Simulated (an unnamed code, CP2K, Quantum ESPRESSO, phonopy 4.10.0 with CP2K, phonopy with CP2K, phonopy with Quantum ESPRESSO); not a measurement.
# GaN (Fm-3m): converging finite-displacement phonons, part 2 of 3

Aim: how the phonons of GaN (Fm-3m) from displaced cells move with one setting, and at what cost.

Quantum ESPRESSO 7.5; DFT LDA, plane waves, GBRV ultrasoft pseudopotentials (first level; the others are named where they enter).

So far, highest optical zone-centre mode (no LO-TO term) (cm⁻¹): step 5 (force constants by phonopy, Quantum ESPRESSO LDA (own cell)) 259; step 7 (force constants by phonopy, shift 0.02 Å, LDA, phonopy 4.10.0 with CP2K) 263.

## Step 9: Displaced cells, shift 0.001 Å

Level of this step: DFT LDA, Gaussian and plane waves, DZVP-MOLOPT-SR-GTH basis, GTH pseudopotentials (CP2K).

forces.py

```python
import os
import numpy as np
from ase.io import read, write
from ase.units import Rydberg
from ase.calculators.cp2k import CP2K
from glob import glob

INP = '''&FORCE_EVAL
 &DFT
  &XC
   &XC_FUNCTIONAL PADE
   &END
  &END
  &MGRID
   REL_CUTOFF 60
  &END
  &QS
   EPS_DEFAULT 1E-12
  &END
  &KPOINTS
   SCHEME MONKHORST-PACK 12 12 12
   GAMMA_CENTERED T
  &END
  &SCF
   EPS_SCF 2E-8
   SCF_GUESS ATOMIC
   ADDED_MOS 8
   &DIAGONALIZATION
   &END
   &MIXING
    METHOD BROYDEN_MIXING
    ALPHA 0.2
    NBUFFER 10
   &END
   &SMEAR
    METHOD FERMI_DIRAC
    ELECTRONIC_TEMPERATURE 1160
   &END
  &END
 &END
&END'''

def calculator(label):
    return CP2K(command='mpirun -n 4 cp2k.psmp -s', label=label, xc=None, basis_set='DZVP-MOLOPT-SR-GTH', basis_set_file='BASIS_MOLOPT',
                potential_file='GTH_POTENTIALS', pseudo_potential='GTH-PADE', cutoff=1200 * Rydberg, max_scf=200,
                stress_tensor=False, print_level='MEDIUM', inp=INP)

forces = []
for name in sorted(glob('POSCAR-*')):
    atoms = read(name, format='vasp')
    atoms.calc = calculator(name.replace('POSCAR', 'disp'))
    forces.append(atoms.get_forces())
    print(name, 'energy', round(atoms.get_potential_energy(), 6), 'eV  largest force', round(float(abs(forces[-1]).max()), 5), 'eV/A', flush=True)
    atoms.calc.close()
np.save('forces.npy', np.array(forces))
```

POSCAR

```
Ga N 
 1.0000000000000000
    -2.0933384000000008    0.0000000000000000    2.0933384000000008
     0.0000000000000000    2.0933384000000004    2.0933384000000008
    -2.0933384000000004    2.0933384000000004    0.0000000000000000
 Ga  N  
   1   1
Direct
 -0.0000000000000000  0.0000000000000000  0.0000000000000000
  0.4999999999999999  0.5000000000000001  0.5000000000000000
```

displace.py

```python
import phonopy
from phonopy.interface.calculator import read_crystal_structure, write_supercells_with_displacements

cell, info = read_crystal_structure('POSCAR', interface_mode='vasp')
ph = phonopy.Phonopy(cell, supercell_matrix=[1, 1, 1], primitive_matrix='P')
ph.generate_displacements(distance=0.001)
write_supercells_with_displacements('vasp', ph.supercell, ph.supercells_with_displacements)
ph.save('phonopy_disp.yaml')
print(len(ph.supercells_with_displacements), 'displaced supercells of', len(ph.supercell), 'atoms')
```

Command:

```console
> python displace.py
> python forces.py
```

What it wrote:

```text
POSCAR-001 energy -2299.289002 eV  largest force 0.00209 eV/A
POSCAR-002 energy -2299.289002 eV  largest force 0.00216 eV/A
```

The largest force component is 0.0022 eV/Å; forces this small want a tight SCF.

## Step 10: Force constants by phonopy, shift 0.001 Å

phonons.py

```python
import numpy as np
import phonopy

ph = phonopy.load('phonopy_disp.yaml', produce_fc=False, is_nac=False)
f = np.load('forces.npy')
ph.forces = f - f.mean(axis=1, keepdims=True)
ph.produce_force_constants()
ph.symmetrize_force_constants()
ph.run_qpoints([[0, 0, 0]])
print('THz', np.round(ph.qpoints.frequencies[0], 3))
ph.set_irreps([0, 0, 0], degeneracy_tolerance=0.05)
ph.show_irreps()
```

Command:

```console
> python phonons.py
```

What it wrote:

```text
THz [0.    0.    0.    7.893 7.893 7.893]

-------------------------------
  Irreducible representations
-------------------------------
q-point: [0. 0. 0.]
Point group: m-3m
Point group at q-point: m-3m

Original rotation matrices:

     1         2         3         4         5         6
 --------  --------  --------  --------  --------  --------
  1  0  0  -1  0  0   1  1  1  -1 -1 -1   0  1  0   0 -1  0
  0  1  0   0 -1  0   0  0 -1   0  0  1   1  0  0  -1  0  0
  0  0  1   0  0 -1  -1  0  0   1  0  0  -1 -1 -1   1  1  1

     7         8         9        10        11        12
 --------  --------  --------  --------  --------  --------
[...]
13        14        15        16        17        18
 --------  --------  --------  --------  --------  --------
[...]
37        38        39        40        41        42
[...]
43        44        45        46        47        48
[...]
Transformation matrix:

-0.500  0.000 -0.500
 0.000  0.500  0.500
 0.500  0.500  0.000

Rotation matrices after transformation matrix:

[...]
C4        S4       C4^2       sgh       C2        sgd
[...]
C4^2       sgh       C2        sgd       C3        S6
[...]
C2        sgd       C3        S6        C4        S4
[...]
C3        S6        C2        sgd       C3        S6
[...]
C4        S4        C3        S6        C4        S4
[...]
C3        S6        C2        sgd       C3        S6
 --------  --------  --------  --------  --------  --------
[...]
C2        sgd       C3        S6        C4        S4
 --------  --------  --------  --------  --------  --------
[...]
0  0 -1   0  0  1   0  0 -1   0  0  1   0  0 -1   0  0  1
  0 -1  0   0  1  0  -1  0  0   1  0  0   0  1  0   0 -1  0

Character table:

  1 (  -0.000): T1u
    ( 3,   0.0) ( 3, 180.0) ( 1,   0.0) ( 1, 180.0) ( 1, 180.0) ( 1,   0.0)
    ( 1,   0.0) ( 1, 180.0) ( 1, 180.0) ( 1,   0.0) ( 1, 180.0) ( 1,   0.0)
    ( 1, 180.0) ( 1,   0.0) ( 1, 180.0) ( 1,   0.0) ( 0,   0.0) ( 0,   0.0)
[...]
4 (   7.893): T1u
[...]
( 0,   0.0) ( 0,   0.0) ( 1, 180.0) ( 1,   0.0) ( 0,   0.0) ( 0,   0.0)
    ( 1, 180.0) ( 1,   0.0) ( 0,   0.0) ( 0,   0.0) ( 1,   0.0) ( 1, 180.0)
```

The highest optical mode goes from 259 cm⁻¹ in the first run to 263 cm⁻¹ in the same cell.

## Step 11: The two compared: Quantum ESPRESSO LDA GBRV ultrasoft 45 (own cell) and CP2K LDA DZVP-MOLOPT-SR-GTH 1200, shift 0.001 A

Numbers from this step:

```yaml
root_mean_square_difference: 4.36 cm⁻¹
largest_difference: 4.36 cm⁻¹
```

Optical modes, paired by symmetry label. Frequencies side by side, by row:

| q (reciprocal lattice) | mode | Quantum ESPRESSO LDA GBRV ultrasoft 45 (own cell) (cm⁻¹) | CP2K LDA DZVP-MOLOPT-SR-GTH 1200, shift 0.001 A (cm⁻¹) |
| --- | --- | --- | --- |
| 0 0 0 | 4 | 258.9 | 263.3 |
| 0 0 0 | 5 | 258.9 | 263.3 |
| 0 0 0 | 6 | 258.9 | 263.3 |

The largest difference on the solved modes is 4.4 cm⁻¹, 1.7 % of the first level's highest frequency, on a mode that goes from 259 to 263 cm⁻¹.

## Step 12: Forces on displaced atoms, shift 0.005 Å

forces.py is that of step 9.

POSCAR is that of step 9.

displace.py, as its differences from that of step 9:

```diff
@@ -5,3 +5,3 @@
 ph = phonopy.Phonopy(cell, supercell_matrix=[1, 1, 1], primitive_matrix='P')
-ph.generate_displacements(distance=0.001)
+ph.generate_displacements(distance=0.005)
 write_supercells_with_displacements('vasp', ph.supercell, ph.supercells_with_displacements)
```

Command:

```console
> python displace.py
> python forces.py
```

What it wrote:

```text
POSCAR-001 energy -2299.288967 eV  largest force 0.01044 eV/A
POSCAR-002 energy -2299.288966 eV  largest force 0.01073 eV/A
```

The largest force component is 0.011 eV/Å.

## Step 13: From forces to phonons, shift 0.005 Å

phonons.py is that of step 10.

Command:

```console
> python phonons.py
```

What it wrote:

```text
THz [-0.     0.     0.     7.885  7.885  7.885]

-------------------------------
  Irreducible representations
-------------------------------
q-point: [0. 0. 0.]
Point group: m-3m
Point group at q-point: m-3m

Original rotation matrices:

     1         2         3         4         5         6
 --------  --------  --------  --------  --------  --------
  1  0  0  -1  0  0   1  1  1  -1 -1 -1   0  1  0   0 -1  0
  0  1  0   0 -1  0   0  0 -1   0  0  1   1  0  0  -1  0  0
  0  0  1   0  0 -1  -1  0  0   1  0  0  -1 -1 -1   1  1  1

     7         8         9        10        11        12
 --------  --------  --------  --------  --------  --------
[...]
13        14        15        16        17        18
 --------  --------  --------  --------  --------  --------
[...]
37        38        39        40        41        42
[...]
43        44        45        46        47        48
[...]
Transformation matrix:

-0.500  0.000 -0.500
 0.000  0.500  0.500
 0.500  0.500  0.000

[...]
C4        S4       C4^2       sgh       C2        sgd
[...]
C4^2       sgh       C2        sgd       C3        S6
[...]
C2        sgd       C3        S6        C4        S4
[...]
C3        S6        C2        sgd       C3        S6
[...]
C4        S4        C3        S6        C4        S4
[...]
C3        S6        C2        sgd       C3        S6
 --------  --------  --------  --------  --------  --------
[...]
C2        sgd       C3        S6        C4        S4
 --------  --------  --------  --------  --------  --------
[...]
0  0 -1   0  0  1   0  0 -1   0  0  1   0  0 -1   0  0  1
  0 -1  0   0  1  0  -1  0  0   1  0  0   0  1  0   0 -1  0

Character table:

  1 (  -0.000): T1u
    ( 3,   0.0) ( 3, 180.0) ( 1,   0.0) ( 1, 180.0) ( 1, 180.0) ( 1,   0.0)
    ( 1,   0.0) ( 1, 180.0) ( 1, 180.0) ( 1,   0.0) ( 1, 180.0) ( 1,   0.0)
    ( 1, 180.0) ( 1,   0.0) ( 1, 180.0) ( 1,   0.0) ( 0,   0.0) ( 0,   0.0)
[...]
4 (   7.885): T1u
[...]
( 0,   0.0) ( 0,   0.0) ( 1, 180.0) ( 1,   0.0) ( 0,   0.0) ( 0,   0.0)
    ( 1, 180.0) ( 1,   0.0) ( 0,   0.0) ( 0,   0.0) ( 1,   0.0) ( 1, 180.0)
```

The highest optical mode goes from 259 cm⁻¹ in the first run to 263 cm⁻¹ in the same cell.

## Step 14: Side by side: Quantum ESPRESSO LDA GBRV ultrasoft 45 (own cell) and CP2K LDA DZVP-MOLOPT-SR-GTH 1200, shift 0.005 A

Worked out from the results:

```
root-mean-square difference : 4.11 cm⁻¹
largest difference          : 4.11 cm⁻¹
```

Optical modes, paired by symmetry label. Frequencies side by side, by row:

| q (reciprocal lattice) | mode | Quantum ESPRESSO LDA GBRV ultrasoft 45 (own cell) (cm⁻¹) | CP2K LDA DZVP-MOLOPT-SR-GTH 1200, shift 0.005 A (cm⁻¹) |
| --- | --- | --- | --- |
| 0 0 0 | 4 | 258.9 | 263 |
| 0 0 0 | 5 | 258.9 | 263 |
| 0 0 0 | 6 | 258.9 | 263 |

The largest difference on the solved modes is 4.1 cm⁻¹, 1.6 % of the first level's highest frequency, on a mode that goes from 259 to 263 cm⁻¹.

## Step 15: Forces on displaced atoms, shift 0.05 Å

forces.py is that of step 12.

POSCAR is that of step 12.

displace.py, as its differences from that of step 12:

```diff
@@ -5,3 +5,3 @@
 ph = phonopy.Phonopy(cell, supercell_matrix=[1, 1, 1], primitive_matrix='P')
-ph.generate_displacements(distance=0.005)
+ph.generate_displacements(distance=0.05)
 write_supercells_with_displacements('vasp', ph.supercell, ph.supercells_with_displacements)
```

Command:

```console
> python displace.py
> python forces.py
```

What it wrote:

```text
POSCAR-001 energy -2299.285287 eV  largest force 0.10593 eV/A
POSCAR-002 energy -2299.285286 eV  largest force 0.10617 eV/A
```

The largest force component is 0.11 eV/Å.

## Step 16: Force constants by phonopy, shift 0.05 Å

phonons.py is that of step 13.

Command:

```console
> python phonons.py
```

What it wrote:

```text
THz [-0.    -0.     0.     7.925  7.925  7.925]

-------------------------------
  Irreducible representations
-------------------------------
q-point: [0. 0. 0.]
Point group: m-3m
Point group at q-point: m-3m

Original rotation matrices:

     1         2         3         4         5         6
 --------  --------  --------  --------  --------  --------
  1  0  0  -1  0  0   1  1  1  -1 -1 -1   0  1  0   0 -1  0
  0  1  0   0 -1  0   0  0 -1   0  0  1   1  0  0  -1  0  0
  0  0  1   0  0 -1  -1  0  0   1  0  0  -1 -1 -1   1  1  1

     7         8         9        10        11        12
 --------  --------  --------  --------  --------  --------
[...]
13        14        15        16        17        18
 --------  --------  --------  --------  --------  --------
[...]
37        38        39        40        41        42
[...]
43        44        45        46        47        48
[...]
Transformation matrix:

-0.500  0.000 -0.500
 0.000  0.500  0.500
 0.500  0.500  0.000

[...]
C4        S4       C4^2       sgh       C2        sgd
[...]
C4^2       sgh       C2        sgd       C3        S6
[...]
C2        sgd       C3        S6        C4        S4
[...]
C3        S6        C2        sgd       C3        S6
[...]
C4        S4        C3        S6        C4        S4
[...]
C3        S6        C2        sgd       C3        S6
 --------  --------  --------  --------  --------  --------
[...]
C2        sgd       C3        S6        C4        S4
 --------  --------  --------  --------  --------  --------
[...]
0  0 -1   0  0  1   0  0 -1   0  0  1   0  0 -1   0  0  1
  0 -1  0   0  1  0  -1  0  0   1  0  0   0  1  0   0 -1  0

Character table:

  1 (  -0.000): T1u
    ( 3,   0.0) ( 3, 180.0) ( 1,   0.0) ( 1, 180.0) ( 1, 180.0) ( 1,   0.0)
    ( 1,   0.0) ( 1, 180.0) ( 1, 180.0) ( 1,   0.0) ( 1, 180.0) ( 1,   0.0)
    ( 1, 180.0) ( 1,   0.0) ( 1, 180.0) ( 1,   0.0) ( 0,   0.0) ( 0,   0.0)
[...]
4 (   7.925): T1u
[...]
( 0,   0.0) ( 0,   0.0) ( 1, 180.0) ( 1,   0.0) ( 0,   0.0) ( 0,   0.0)
    ( 1, 180.0) ( 1,   0.0) ( 0,   0.0) ( 0,   0.0) ( 1,   0.0) ( 1, 180.0)
```

The highest optical mode goes from 259 cm⁻¹ in the first run to 264 cm⁻¹ in the same cell.

## Step 17: The two compared: Quantum ESPRESSO LDA GBRV ultrasoft 45 (own cell) and CP2K LDA DZVP-MOLOPT-SR-GTH 1200, shift 0.05 A

Numbers from this step:

```yaml
root_mean_square_difference: 5.44 cm⁻¹
largest_difference: 5.44 cm⁻¹
```

Optical modes, paired by symmetry label. Frequencies side by side, by row:

| q (reciprocal lattice) | mode | Quantum ESPRESSO LDA GBRV ultrasoft 45 (own cell) (cm⁻¹) | CP2K LDA DZVP-MOLOPT-SR-GTH 1200, shift 0.05 A (cm⁻¹) |
| --- | --- | --- | --- |
| 0 0 0 | 4 | 258.9 | 264.4 |
| 0 0 0 | 5 | 258.9 | 264.4 |
| 0 0 0 | 6 | 258.9 | 264.4 |

The largest difference on the solved modes is 5.4 cm⁻¹, 2.1 % of the first level's highest frequency, on a mode that goes from 259 to 264 cm⁻¹.

## Step 18: Forces on displaced atoms, shift 0.1 Å

forces.py is that of step 15.

POSCAR is that of step 15.

displace.py, as its differences from that of step 15:

```diff
@@ -5,3 +5,3 @@
 ph = phonopy.Phonopy(cell, supercell_matrix=[1, 1, 1], primitive_matrix='P')
-ph.generate_displacements(distance=0.05)
+ph.generate_displacements(distance=0.1)
 write_supercells_with_displacements('vasp', ph.supercell, ph.supercells_with_displacements)
```

Command:

```console
> python displace.py
> python forces.py
```

What it wrote:

```text
POSCAR-001 energy -2299.273807 eV  largest force 0.22109 eV/A
POSCAR-002 energy -2299.273804 eV  largest force 0.22142 eV/A
```

The largest force component is 0.22 eV/Å.

## Step 19: From forces to phonons, shift 0.1 Å

phonons.py is that of step 16.

Command:

```console
> python phonons.py
```

What it wrote:

```text
THz [0.    0.    0.    8.095 8.095 8.095]

-------------------------------
  Irreducible representations
-------------------------------
q-point: [0. 0. 0.]
Point group: m-3m
Point group at q-point: m-3m

Original rotation matrices:

     1         2         3         4         5         6
 --------  --------  --------  --------  --------  --------
  1  0  0  -1  0  0   1  1  1  -1 -1 -1   0  1  0   0 -1  0
  0  1  0   0 -1  0   0  0 -1   0  0  1   1  0  0  -1  0  0
  0  0  1   0  0 -1  -1  0  0   1  0  0  -1 -1 -1   1  1  1

     7         8         9        10        11        12
 --------  --------  --------  --------  --------  --------
[...]
13        14        15        16        17        18
 --------  --------  --------  --------  --------  --------
[...]
37        38        39        40        41        42
[...]
43        44        45        46        47        48
[...]
Transformation matrix:

-0.500  0.000 -0.500
 0.000  0.500  0.500
 0.500  0.500  0.000

Rotation matrices after transformation matrix:

[...]
C4        S4       C4^2       sgh       C2        sgd
[...]
C4^2       sgh       C2        sgd       C3        S6
[...]
C2        sgd       C3        S6        C4        S4
[...]
C3        S6        C2        sgd       C3        S6
[...]
C4        S4        C3        S6        C4        S4
[...]
C3        S6        C2        sgd       C3        S6
 --------  --------  --------  --------  --------  --------
[...]
C2        sgd       C3        S6        C4        S4
 --------  --------  --------  --------  --------  --------
[...]
0  0 -1   0  0  1   0  0 -1   0  0  1   0  0 -1   0  0  1
  0 -1  0   0  1  0  -1  0  0   1  0  0   0  1  0   0 -1  0

Character table:

  1 (  -0.000): T1u
    ( 3,   0.0) ( 3, 180.0) ( 1,   0.0) ( 1, 180.0) ( 1, 180.0) ( 1,   0.0)
    ( 1,   0.0) ( 1, 180.0) ( 1, 180.0) ( 1,   0.0) ( 1, 180.0) ( 1,   0.0)
    ( 1, 180.0) ( 1,   0.0) ( 1, 180.0) ( 1,   0.0) ( 0,   0.0) ( 0,   0.0)
[...]
4 (   8.095): T1u
[...]
( 0,   0.0) ( 0,   0.0) ( 1, 180.0) ( 1,   0.0) ( 0,   0.0) ( 0,   0.0)
    ( 1, 180.0) ( 1,   0.0) ( 0,   0.0) ( 0,   0.0) ( 1,   0.0) ( 1, 180.0)
```

The highest optical mode goes from 259 cm⁻¹ in the first run to 270 cm⁻¹ in the same cell.

## Step 20: The two compared: Quantum ESPRESSO LDA GBRV ultrasoft 45 (own cell) and CP2K LDA DZVP-MOLOPT-SR-GTH 1200, shift 0.1 A

Worked out from the results:

```yaml
root_mean_square_difference: 11.11 cm⁻¹
largest_difference: 11.11 cm⁻¹
```

Optical modes, paired by symmetry label. Frequencies side by side, by row:

| q (reciprocal lattice) | mode | Quantum ESPRESSO LDA GBRV ultrasoft 45 (own cell) (cm⁻¹) | CP2K LDA DZVP-MOLOPT-SR-GTH 1200, shift 0.1 A (cm⁻¹) |
| --- | --- | --- | --- |
| 0 0 0 | 4 | 258.9 | 270 |
| 0 0 0 | 5 | 258.9 | 270 |
| 0 0 0 | 6 | 258.9 | 270 |

The largest difference on the solved modes is 11.1 cm⁻¹, 4.3 % of the first level's highest frequency, on a mode that goes from 259 to 270 cm⁻¹.

(Part 2 of 3 ends here.)

[Host names and launcher messages were left out of these logs when they were recorded.]

[Logs are printed without paths, hosts, clocks, repeated set-up lines and the standing remarks that a program may print on its own settings, such as how far it seeks lower states.]

[Hosts, paths, dates, database ids (printed as entryN), source tags and the programs' standing remarks are cut or masked in the printed files.]
